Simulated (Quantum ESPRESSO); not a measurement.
# Li2O (Fm-3m): what a setting does to the phonons, part 6 of 9

Aim: how the phonons of Li2O (Fm-3m) move with one setting, and at what cost.

Quantum ESPRESSO 7.5; DFT LDA, scalar-relativistic, plane waves, PseudoDojo norm-conserving pseudopotentials.

So far. Step 39 (Zone-centre response, ecutrho 672 Ry): The highest optical mode without the LO-TO term lies at 562.9 cm⁻¹, +0.0 from the run before, and the lowest at 481.1 cm⁻¹. The relaxed cell has a = 4.491 Å (conventional setting).

### 40. Ground state, ecutrho 840 Ry

File scf.in:

```
&control
   calculation = 'scf'
   prefix = 'x'
   outdir = './tmp'
   pseudo_dir = './pseudo'
   tprnfor = .true.
   tstress = .true.
/
&system
   ibrav = 0
   nat = 3
   ntyp = 2
   ecutwfc = 84.0
   ecutrho = 840.0
   occupations = 'fixed'
   nbnd = 8
/
&electrons
   conv_thr = 1.0d-12
   mixing_beta = 0.7
   electron_maxstep = 100
/
ATOMIC_SPECIES
 Li      6.9400  Li.upf
 O      15.9990  O.upf
CELL_PARAMETERS angstrom
    -2.245495710    0.000000000    2.245495710
     0.000000000    2.245495710    2.245495710
    -2.245495710    2.245495710    0.000000000
ATOMIC_POSITIONS crystal
 Li     0.750000000   0.750000000   0.750000000
 Li     0.250000000   0.250000000   0.250000000
 O      0.000000000   0.000000000   0.000000000
K_POINTS automatic
 12 12 12 0 0 0
```

Launch:

```sh
$ OMP_NUM_THREADS=1 mpirun -n 4 pw.x -nk 4 -in scf.in > scf.out
```

The program printed:

```text
[banners, grids, parts of the stress and lines that vanish by symmetry left out]
[banner, memory and clock lines left out]
Program PWSCF v.7.5

[...]
kinetic-energy cutoff     =      84.0000  Ry
     charge density cutoff     =     840.0000  Ry
     scf convergence threshold =      1.0E-12
[...]
Exchange-correlation= SLA  PW   NOGX NOGC
                           (   1   4   0   0   0   0   0)
[...]
48 Sym. Ops., with inversion, found
[...]
number of k points=    72
[...]
End of self-consistent calculation
[...]
highest occupied, lowest unoccupied level (ev):     3.0200    8.0040
!    total energy              =     -61.75405768 Ry
[...]
convergence has been achieved in  13 iterations
[...]
atom    1 type  1   force =     0.00000000   -0.00000000    0.00000000
     atom    2 type  1   force =    -0.00000000    0.00000000   -0.00000000
     atom    3 type  2   force =     0.00000000    0.00000000    0.00000000
     Total force =     0.000000     Total SCF correction =     0.000000
[...]
total   stress  (Ry/bohr**3)                   (kbar)     P=       -0.25
[...]
XML data file, charge density, pseudopotentials, collected wavefunctions
```

The job ended after 13 s (4 MPI ranks of Intel Xeon at 2.70GHz, shared host).

### 41. Linear response at Γ, ecutrho 840 Ry

It starts from a fresh copy of the ground state of step 40.

File ph.in:

```
phonons
&inputph
   prefix = 'x'
   outdir = './tmp'
   fildyn = 's.dyn'
   tr2_ph = 1.0d-18
   epsil = .true.
/
0.000000000000 0.000000000000 0.000000000000
```

Launch:

```sh
$ OMP_NUM_THREADS=1 mpirun -n 4 ph.x -nk 4 -in ph.in > ph.out
```

The program printed:

```text
[banners, grids, parts of the stress and lines that vanish by symmetry left out]
[banner, memory and clock lines left out]
Program PHONON v.7.5

[...]
Exchange-correlation= PW
                           (   1   4   0   0   0   0   0)
[...]
kinetic-energy cut-off    =      84.0000  Ry
     charge density cut-off    =     840.0000  Ry
     convergence threshold     =      1.0E-18
[...]
Exchange-correlation= PW
                           (   1   4   0   0   0   0   0)
[...]
q = (   0.0000000   0.0000000   0.0000000 )
     49 Sym.Ops. (with q -> -q+G )
     G cutoff =  766.2522  (  62847 G-vectors)     FFT grid: ( 60, 60, 60)
     G cutoff =  306.5009  (  16049 G-vectors)  smooth grid: ( 36, 36, 36)
     number of k points=    72
[...]
Mode symmetry, O_h (m-3m)  point group:
[...]
Dielectric constant
[...]
End of electric fields calculation
          Dielectric constant in cartesian axis
[...]
Effective charges Sum: Mean:        0.00007
[...]
Effective charges (d Force / dE) in cartesian axis with asr applied:
           atom    1  Li    Mean Z*:        0.88894
[...]
atom    2  Li    Mean Z*:        0.88894
[...]
atom    3  O     Mean Z*:       -1.77788
[...]
q = (    0.000000000   0.000000000   0.000000000 )
[...]
freq (    1) =       0.065895 [THz] =       2.198037 [cm-1]
     freq (    2) =       0.065895 [THz] =       2.198037 [cm-1]
     freq (    3) =       0.065895 [THz] =       2.198037 [cm-1]
     freq (    4) =      14.423224 [THz] =     481.106960 [cm-1]
     freq (    5) =      14.423224 [THz] =     481.106960 [cm-1]
     freq (    6) =      14.423224 [THz] =     481.106960 [cm-1]
     freq (    7) =      16.873935 [THz] =     562.853893 [cm-1]
     freq (    8) =      16.873935 [THz] =     562.853893 [cm-1]
     freq (    9) =      16.873935 [THz] =     562.853893 [cm-1]
[...]
Mode symmetry, O_h (m-3m)  point group:
     freq (   1-   3) =          2.2  [cm-1]   --> T_1u G_15  G_4- I
     freq (   4-   6) =        481.1  [cm-1]   --> T_1u G_15  G_4- I
     freq (   7-   9) =        562.9  [cm-1]   --> T_2g G_25' G_5+ R
```

The job ended after 2.8 min (4 MPI ranks).

The highest optical mode without the LO-TO term lies at 562.9 cm⁻¹, +0.0 from the run before, and the lowest at 481.1 cm⁻¹.

### 42. Self-consistent run for the response, ecutrho 1008 Ry

scf.in: that of step 40 with these lines changed.

```diff
@@ -13,3 +13,3 @@
    ecutwfc = 84.0
-   ecutrho = 840.0
+   ecutrho = 1008.0
    occupations = 'fixed'
```

Launch:

```sh
$ OMP_NUM_THREADS=1 mpirun -n 4 pw.x -nk 4 -in scf.in > scf.out
```

The program printed:

```text
[banners, grids, parts of the stress and lines that vanish by symmetry left out]
[banner, memory and clock lines left out]
Program PWSCF v.7.5

[...]
kinetic-energy cutoff     =      84.0000  Ry
     charge density cutoff     =    1008.0000  Ry
     scf convergence threshold =      1.0E-12
[...]
Exchange-correlation= SLA  PW   NOGX NOGC
                           (   1   4   0   0   0   0   0)
[...]
48 Sym. Ops., with inversion, found
[...]
number of k points=    72
[...]
End of self-consistent calculation
[...]
highest occupied, lowest unoccupied level (ev):     3.0200    8.0040
!    total energy              =     -61.75405768 Ry
[...]
convergence has been achieved in  13 iterations
[...]
atom    1 type  1   force =    -0.00000000   -0.00000000    0.00000000
     atom    2 type  1   force =     0.00000000    0.00000000   -0.00000000
     atom    3 type  2   force =     0.00000000    0.00000000    0.00000000
     Total force =     0.000000     Total SCF correction =     0.000000
[...]
total   stress  (Ry/bohr**3)                   (kbar)     P=       -0.25
[...]
XML data file, charge density, pseudopotentials, collected wavefunctions
```

It took 9.3 s on 4 MPI ranks.

### 43. Linear response at Γ, ecutrho 1008 Ry

It starts from a fresh copy of the ground state of step 42.

ph.in is that of step 41.

Launch:

```sh
$ OMP_NUM_THREADS=1 mpirun -n 4 ph.x -nk 4 -in ph.in > ph.out
```

The program printed:

```text
[banners, grids, parts of the stress and lines that vanish by symmetry left out]
[banner, memory and clock lines left out]
Program PHONON v.7.5

[...]
Exchange-correlation= PW
                           (   1   4   0   0   0   0   0)
[...]
kinetic-energy cut-off    =      84.0000  Ry
     charge density cut-off    =    1008.0000  Ry
     convergence threshold     =      1.0E-18
[...]
Exchange-correlation= PW
                           (   1   4   0   0   0   0   0)
[...]
q = (   0.0000000   0.0000000   0.0000000 )
     49 Sym.Ops. (with q -> -q+G )
     G cutoff =  919.5026  (  82675 G-vectors)     FFT grid: ( 64, 64, 64)
     G cutoff =  306.5009  (  16049 G-vectors)  smooth grid: ( 36, 36, 36)
     number of k points=    72
[...]
Mode symmetry, O_h (m-3m)  point group:
[...]
Dielectric constant
[...]
End of electric fields calculation
          Dielectric constant in cartesian axis
[...]
Effective charges Sum: Mean:        0.00007
[...]
Effective charges (d Force / dE) in cartesian axis with asr applied:
           atom    1  Li    Mean Z*:        0.88894
[...]
atom    2  Li    Mean Z*:        0.88894
[...]
atom    3  O     Mean Z*:       -1.77788
[...]
q = (    0.000000000   0.000000000   0.000000000 )
[...]
freq (    1) =       0.065896 [THz] =       2.198049 [cm-1]
     freq (    2) =       0.065896 [THz] =       2.198049 [cm-1]
     freq (    3) =       0.065896 [THz] =       2.198049 [cm-1]
     freq (    4) =      14.423224 [THz] =     481.106960 [cm-1]
     freq (    5) =      14.423224 [THz] =     481.106960 [cm-1]
     freq (    6) =      14.423224 [THz] =     481.106960 [cm-1]
     freq (    7) =      16.875902 [THz] =     562.919513 [cm-1]
     freq (    8) =      16.875902 [THz] =     562.919513 [cm-1]
     freq (    9) =      16.875902 [THz] =     562.919513 [cm-1]
[...]
Mode symmetry, O_h (m-3m)  point group:
     freq (   1-   3) =          2.2  [cm-1]   --> T_1u G_15  G_4- I
     freq (   4-   6) =        481.1  [cm-1]   --> T_1u G_15  G_4- I
     freq (   7-   9) =        562.9  [cm-1]   --> T_2g G_25' G_5+ R
```

Elapsed: 2.2 min, on 4 MPI ranks.

The highest optical mode without the LO-TO term lies at 562.9 cm⁻¹, +0.1 from the run before, and the lowest at 481.1 cm⁻¹.

### 44. The series together: ecutrho/ecutwfc

No sum rule. Series, by row:

| ecutrho/ecutwfc | mode 1 (cm⁻¹) | mode 2 (cm⁻¹) | mode 3 (cm⁻¹) | mode 4 (cm⁻¹) | mode 5 (cm⁻¹) | mode 6 (cm⁻¹) | mode 7 (cm⁻¹) | mode 8 (cm⁻¹) | mode 9 (cm⁻¹) | mean ε∞ | pressure (GPa) | CPU time (s) |
| --- | --- | --- | --- | --- | --- | --- | --- | --- | --- | --- | --- | --- |
| 4 | 2.48 | 2.48 | 2.48 | 481.1 | 481.1 | 481.1 | 562.9 | 562.9 | 562.9 | 2.897 | -0.03 | 453.1 |
| 6 | 2.2 | 2.2 | 2.2 | 481.1 | 481.1 | 481.1 | 562.9 | 562.9 | 562.9 | 2.897 | -0.03 | 637.5 |
| 8 | 2.22 | 2.22 | 2.22 | 481.1 | 481.1 | 481.1 | 562.9 | 562.9 | 562.9 | 2.897 | -0.03 | 665.1 |
| 10 | 2.2 | 2.2 | 2.2 | 481.1 | 481.1 | 481.1 | 562.9 | 562.9 | 562.9 | 2.897 | -0.03 | 720.2 |
| 12 | 2.2 | 2.2 | 2.2 | 481.1 | 481.1 | 481.1 | 562.9 | 562.9 | 562.9 | 2.897 | -0.03 | 555.2 |

Shifts of the modes along the series. Table of frequency less that of the tightest run by ecutrho/ecutwfc:

| ecutrho/ecutwfc | optical mode 1 (cm⁻¹) | optical mode 4 (cm⁻¹) |
| --- | --- | --- |
| 4.00 | 0 | -0.07 |
| 6.00 | 0 | -0.07 |
| 8.00 | 0 | -0.07 |
| 10.00 | 0 | -0.07 |
| 12.00 | 0 | 0 |

The optical modes lie up to 0.1 cm⁻¹ from the reference run of the series, and 0.07 cm⁻¹ in the run next to it. These are the frequencies of ph.x before the sum rule.

### 45. Self-consistent run for the response, conv_thr 0.0001 Ry

scf.in: that of step 42 with these lines changed.

```diff
@@ -13,3 +13,2 @@
    ecutwfc = 84.0
-   ecutrho = 1008.0
    occupations = 'fixed'
@@ -18,3 +17,3 @@
 &electrons
-   conv_thr = 1.0d-12
+   conv_thr = 1.0d-04
    mixing_beta = 0.7
```

Launch:

```sh
$ OMP_NUM_THREADS=1 mpirun -n 4 pw.x -nk 4 -in scf.in > scf.out
```

The program printed:

```text
[banners, grids, parts of the stress and lines that vanish by symmetry left out]
[banner, memory and clock lines left out]
Program PWSCF v.7.5

[...]
kinetic-energy cutoff     =      84.0000  Ry
     charge density cutoff     =     336.0000  Ry
     scf convergence threshold =      1.0E-04
[...]
Exchange-correlation= SLA  PW   NOGX NOGC
                           (   1   4   0   0   0   0   0)
[...]
48 Sym. Ops., with inversion, found
[...]
number of k points=    72
[...]
End of self-consistent calculation
[...]
highest occupied, lowest unoccupied level (ev):     3.0094    8.0011
!    total energy              =     -61.75405200 Ry
[...]
convergence has been achieved in   5 iterations
[...]
atom    1 type  1   force =     0.00000000   -0.00000000    0.00000000
     atom    2 type  1   force =     0.00000000    0.00000000   -0.00000000
     atom    3 type  2   force =    -0.00000000    0.00000000   -0.00000000
     Total force =     0.000000     Total SCF correction =     0.000000
[...]
total   stress  (Ry/bohr**3)                   (kbar)     P=        5.80
[...]
XML data file, charge density, pseudopotentials, collected wavefunctions
```

The job ended after 3.7 s (4 MPI ranks; 14 s of CPU time).

### 46. Zone-centre response, conv_thr 0.0001 Ry

A loose ground state leaves noise in the wavefunctions that the response inherits.

It starts from a fresh copy of the ground state of step 45.

ph.in is that of step 43.

Launch:

```sh
$ OMP_NUM_THREADS=1 mpirun -n 4 ph.x -nk 4 -in ph.in > ph.out
```

The program printed:

```text
[banners, grids, parts of the stress and lines that vanish by symmetry left out]
[banner, memory and clock lines left out]
Program PHONON v.7.5

[...]
Exchange-correlation= PW
                           (   1   4   0   0   0   0   0)
[...]
kinetic-energy cut-off    =      84.0000  Ry
     charge density cut-off    =     336.0000  Ry
     convergence threshold     =      1.0E-18
[...]
Exchange-correlation= PW
                           (   1   4   0   0   0   0   0)
[...]
q = (   0.0000000   0.0000000   0.0000000 )
     49 Sym.Ops. (with q -> -q+G )
     G cutoff =  306.5009  (  16049 G-vectors)     FFT grid: ( 36, 36, 36)
     number of k points=    72
[...]
Mode symmetry, O_h (m-3m)  point group:
[...]
Dielectric constant
[...]
End of electric fields calculation
          Dielectric constant in cartesian axis
          (       2.889929680      -0.000000000       0.000000000 )
[...]
Effective charges Sum: Mean:        0.01079
[...]
Effective charges (d Force / dE) in cartesian axis with asr applied:
           atom    1  Li    Mean Z*:        0.88558
[...]
atom    2  Li    Mean Z*:        0.88558
[...]
atom    3  O     Mean Z*:       -1.77116
[...]
q = (    0.000000000   0.000000000   0.000000000 )
[...]
freq (    1) =       4.234898 [THz] =     141.261005 [cm-1]
     freq (    2) =       4.234898 [THz] =     141.261005 [cm-1]
     freq (    3) =       4.234898 [THz] =     141.261005 [cm-1]
     freq (    4) =      15.139798 [THz] =     505.009294 [cm-1]
     freq (    5) =      15.139798 [THz] =     505.009294 [cm-1]
     freq (    6) =      15.139798 [THz] =     505.009294 [cm-1]
     freq (    7) =      16.631498 [THz] =     554.767074 [cm-1]
     freq (    8) =      16.631498 [THz] =     554.767074 [cm-1]
     freq (    9) =      16.631498 [THz] =     554.767074 [cm-1]
[...]
Mode symmetry, O_h (m-3m)  point group:
     freq (   1-   3) =        141.3  [cm-1]   --> T_1u G_15  G_4- I
     freq (   4-   6) =        505.0  [cm-1]   --> T_1u G_15  G_4- I
     freq (   7-   9) =        554.8  [cm-1]   --> T_2g G_25' G_5+ R
```

Wall time 81 s (4 MPI ranks); 5.4 min of CPU time.

### 47. Ground state, conv_thr 1e-06 Ry

scf.in: that of step 45 with these lines changed.

```diff
@@ -17,3 +17,3 @@
 &electrons
-   conv_thr = 1.0d-04
+   conv_thr = 1.0d-06
    mixing_beta = 0.7
```

Launch:

```sh
$ OMP_NUM_THREADS=1 mpirun -n 4 pw.x -nk 4 -in scf.in > scf.out
```

The program printed:

```text
[banners, grids, parts of the stress and lines that vanish by symmetry left out]
[banner, memory and clock lines left out]
Program PWSCF v.7.5

[...]
kinetic-energy cutoff     =      84.0000  Ry
     charge density cutoff     =     336.0000  Ry
     scf convergence threshold =      1.0E-06
[...]
Exchange-correlation= SLA  PW   NOGX NOGC
                           (   1   4   0   0   0   0   0)
[...]
48 Sym. Ops., with inversion, found
[...]
number of k points=    72
[...]
End of self-consistent calculation
[...]
highest occupied, lowest unoccupied level (ev):     3.0209    8.0041
!    total energy              =     -61.75405763 Ry
[...]
convergence has been achieved in   7 iterations
[...]
atom    1 type  1   force =     0.00000000    0.00000000   -0.00000000
     atom    2 type  1   force =     0.00000000    0.00000000    0.00000000
     atom    3 type  2   force =     0.00000000    0.00000000    0.00000000
     Total force =     0.000000     Total SCF correction =     0.000000
[...]
total   stress  (Ry/bohr**3)                   (kbar)     P=       -0.93
[...]
XML data file, charge density, pseudopotentials, collected wavefunctions
```

Run time: 7.5 s. Hardware: 4 MPI ranks; 29 s of CPU time.

### 48. Linear response at Γ, conv_thr 1e-06 Ry

It starts from a fresh copy of the ground state of step 47.

ph.in is that of step 46.

Launch:

```sh
$ OMP_NUM_THREADS=1 mpirun -n 4 ph.x -nk 4 -in ph.in > ph.out
```

The program printed:

```text
[banners, grids, parts of the stress and lines that vanish by symmetry left out]
[banner, memory and clock lines left out]
Program PHONON v.7.5

[...]
Exchange-correlation= PW
                           (   1   4   0   0   0   0   0)
[...]
kinetic-energy cut-off    =      84.0000  Ry
     charge density cut-off    =     336.0000  Ry
     convergence threshold     =      1.0E-18
[...]
Exchange-correlation= PW
                           (   1   4   0   0   0   0   0)
[...]
q = (   0.0000000   0.0000000   0.0000000 )
     49 Sym.Ops. (with q -> -q+G )
     G cutoff =  306.5009  (  16049 G-vectors)     FFT grid: ( 36, 36, 36)
     number of k points=    72
[...]
Mode symmetry, O_h (m-3m)  point group:
[...]
Dielectric constant
[...]
End of electric fields calculation
          Dielectric constant in cartesian axis
          (       2.898163795       0.000000000       0.000000000 )
[...]
Effective charges Sum: Mean:       -0.00089
[...]
Effective charges (d Force / dE) in cartesian axis with asr applied:
           atom    1  Li    Mean Z*:        0.88924
[...]
atom    2  Li    Mean Z*:        0.88924
[...]
atom    3  O     Mean Z*:       -1.77847
[...]
q = (    0.000000000   0.000000000   0.000000000 )
[...]
freq (    1) =      -1.471701 [THz] =     -49.090673 [cm-1]
     freq (    2) =      -1.471701 [THz] =     -49.090673 [cm-1]
     freq (    3) =      -1.471701 [THz] =     -49.090673 [cm-1]
     freq (    4) =      14.364692 [THz] =     479.154550 [cm-1]
     freq (    5) =      14.364692 [THz] =     479.154550 [cm-1]
     freq (    6) =      14.364692 [THz] =     479.154550 [cm-1]
     freq (    7) =      16.900541 [THz] =     563.741379 [cm-1]
     freq (    8) =      16.900541 [THz] =     563.741379 [cm-1]
     freq (    9) =      16.900541 [THz] =     563.741379 [cm-1]
[...]
Mode symmetry, O_h (m-3m)  point group:
     freq (   1-   3) =        -49.1  [cm-1]   --> T_1u G_15  G_4- I
     freq (   4-   6) =        479.2  [cm-1]   --> T_1u G_15  G_4- I
     freq (   7-   9) =        563.7  [cm-1]   --> T_2g G_25' G_5+ R
```

Elapsed: 1.8 min, on 4 MPI ranks.

### 49. Ground state, conv_thr 1e-08 Ry

scf.in: that of step 47 with these lines changed.

```diff
@@ -17,3 +17,3 @@
 &electrons
-   conv_thr = 1.0d-06
+   conv_thr = 1.0d-08
    mixing_beta = 0.7
```

Launch:

```sh
$ OMP_NUM_THREADS=1 mpirun -n 4 pw.x -nk 4 -in scf.in > scf.out
```

The program printed:

```text
[banners, grids, parts of the stress and lines that vanish by symmetry left out]
[banner, memory and clock lines left out]
Program PWSCF v.7.5

[...]
kinetic-energy cutoff     =      84.0000  Ry
     charge density cutoff     =     336.0000  Ry
     scf convergence threshold =      1.0E-08
[...]
Exchange-correlation= SLA  PW   NOGX NOGC
                           (   1   4   0   0   0   0   0)
[...]
48 Sym. Ops., with inversion, found
[...]
number of k points=    72
[...]
End of self-consistent calculation
[...]
highest occupied, lowest unoccupied level (ev):     3.0197    8.0040
!    total energy              =     -61.75405769 Ry
[...]
convergence has been achieved in   8 iterations
[...]
atom    1 type  1   force =     0.00000000    0.00000000    0.00000000
     atom    2 type  1   force =     0.00000000    0.00000000    0.00000000
     atom    3 type  2   force =     0.00000000    0.00000000    0.00000000
     Total force =     0.000000     Total SCF correction =     0.000000
[...]
total   stress  (Ry/bohr**3)                   (kbar)     P=       -0.17
[...]
XML data file, charge density, pseudopotentials, collected wavefunctions
```

The job ended after 5.8 s (4 MPI ranks; 22 s of CPU time).

### 50. Zone-centre response, conv_thr 1e-08 Ry

It starts from a fresh copy of the ground state of step 49.

ph.in is that of step 48.

Launch:

```sh
$ OMP_NUM_THREADS=1 mpirun -n 4 ph.x -nk 4 -in ph.in > ph.out
```

The program printed:

```text
[banners, grids, parts of the stress and lines that vanish by symmetry left out]
[banner, memory and clock lines left out]
Program PHONON v.7.5

[...]
Exchange-correlation= PW
                           (   1   4   0   0   0   0   0)
[...]
kinetic-energy cut-off    =      84.0000  Ry
     charge density cut-off    =     336.0000  Ry
     convergence threshold     =      1.0E-18
[...]
Exchange-correlation= PW
                           (   1   4   0   0   0   0   0)
[...]
q = (   0.0000000   0.0000000   0.0000000 )
     49 Sym.Ops. (with q -> -q+G )
     G cutoff =  306.5009  (  16049 G-vectors)     FFT grid: ( 36, 36, 36)
     number of k points=    72
[...]
Mode symmetry, O_h (m-3m)  point group:
[...]
Dielectric constant
[...]
End of electric fields calculation
          Dielectric constant in cartesian axis
          (       2.897312298       0.000000000       0.000000000 )
[...]
Effective charges Sum: Mean:        0.00025
[...]
Effective charges (d Force / dE) in cartesian axis with asr applied:
           atom    1  Li    Mean Z*:        0.88888
[...]
atom    2  Li    Mean Z*:        0.88888
[...]
atom    3  O     Mean Z*:       -1.77775
[...]
q = (    0.000000000   0.000000000   0.000000000 )
[...]
freq (    1) =       0.468010 [THz] =      15.611150 [cm-1]
     freq (    2) =       0.468010 [THz] =      15.611150 [cm-1]
     freq (    3) =       0.468010 [THz] =      15.611150 [cm-1]
     freq (    4) =      14.429215 [THz] =     481.306812 [cm-1]
     freq (    5) =      14.429215 [THz] =     481.306812 [cm-1]
     freq (    6) =      14.429215 [THz] =     481.306812 [cm-1]
     freq (    7) =      16.869656 [THz] =     562.711158 [cm-1]
     freq (    8) =      16.869656 [THz] =     562.711158 [cm-1]
     freq (    9) =      16.869656 [THz] =     562.711158 [cm-1]
[...]
Mode symmetry, O_h (m-3m)  point group:
     freq (   1-   3) =         15.6  [cm-1]   --> T_1u G_15  G_4- I
     freq (   4-   6) =        481.3  [cm-1]   --> T_1u G_15  G_4- I
     freq (   7-   9) =        562.7  [cm-1]   --> T_2g G_25' G_5+ R
```

The job ended after 90 s (4 MPI ranks; 6 min of CPU time).

[end of part 6 of 9]

[Host names and launcher messages were left out of these logs when they were recorded.]

[Logs are printed without paths, hosts, clocks, repeated set-up lines and the standing remarks that a program may print on its own settings, such as how far it seeks lower states.]

[Hosts, paths, dates, database ids (printed as entryN), source tags and the programs' standing remarks are cut or masked in the printed files.]
